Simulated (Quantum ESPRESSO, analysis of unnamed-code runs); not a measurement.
Computed results, one entry a study.

```xyz
33
Lattice="-5.506 5.506 -5.506 5.506 5.506 5.506 5.506 -5.506 -5.506" Properties=species:S:1:pos:R:3 pbc="T T T" subject="Vibrations at H_i in AlP (F-43m) from displaced atoms (Quantum ESPRESSO)" method="Quantum ESPRESSO plane-wave DFT, PBE, GBRV 1.5 PBE potentials; relaxation of all atoms of a defect supercell at fixed charge in a uniform background (and 2 further levels or steps)" program="Quantum ESPRESSO 7.5 and analysis of the unnamed code runs 0.2.0" settings_of_one_run="cutoff 612.256 eV, 72 bands, valence H: 1.0, P: 5.0, Al: 3.0 e, potential kinds H: us, P: us, Al: us" cost="49 runs, 15 min in all on 4 MPI ranks of Arm Neoverse V1, shared host (the runs of this entry)" notes="The cell carries charge +1 in a uniform background. The program’s warnings: negative rho. Limits: harmonic modes at zero temperature, one cell at the zone centre, and PBE’s own bond lengths, which move frequencies by a few per cent; hydrogen in a bridge or a short hydrogen bond is strongly anharmonic, and modes on the outer displaced atoms depend on the cut." atoms_displaced="8" highest_modes="2329, 469, 443, 433 cm⁻¹" highest_mode_lies_on="H33, share 0.98"
Al   -0.088    0.048    0.078
Al    5.529   -2.750   -2.742
Al    5.528   -0.010   -0.004
Al    5.414    2.671    2.705
Al    2.735   -2.748   -5.533
Al    3.068    0.316   -3.071
Al    2.734    2.780   -0.007
Al    2.762    5.500    2.757
Al   -0.002   -0.013   -5.533
Al   -0.003    2.779   -2.743
Al    0.024    5.507   -0.032
Al    5.529    2.783   -2.755
Al   -2.709    2.680   -5.433
Al   -2.769    5.496   -2.773
Al    2.747    2.785   -5.536
Al    2.737    5.525   -2.744
P     1.138   -1.603   -1.153
P     1.379    1.388    1.364
P     6.886   -1.365   -1.388
P     6.885    1.389    1.364
P    -1.375    1.390   -1.387
P     4.166   -1.400   -4.169
P     4.164    1.416   -1.354
P     4.130    4.138    1.362
P     1.379   -1.368   -6.892
P     1.349    1.415   -4.169
P     1.379    4.139   -1.388
P     1.367    6.858    1.400
P    -1.368    1.386   -6.892
P    -1.369    4.140   -4.140
P    -1.417    6.850   -1.372
P     4.092    4.126   -4.098
H     1.932   -0.768   -2.005
```

[Logs are printed without paths, hosts, clocks, repeated set-up lines and the standing remarks that a program may print on its own settings, such as how far it seeks lower states.]

[Hosts, paths, dates, database ids (printed as entryN), source tags and the programs' standing remarks are cut or masked in the printed files.]
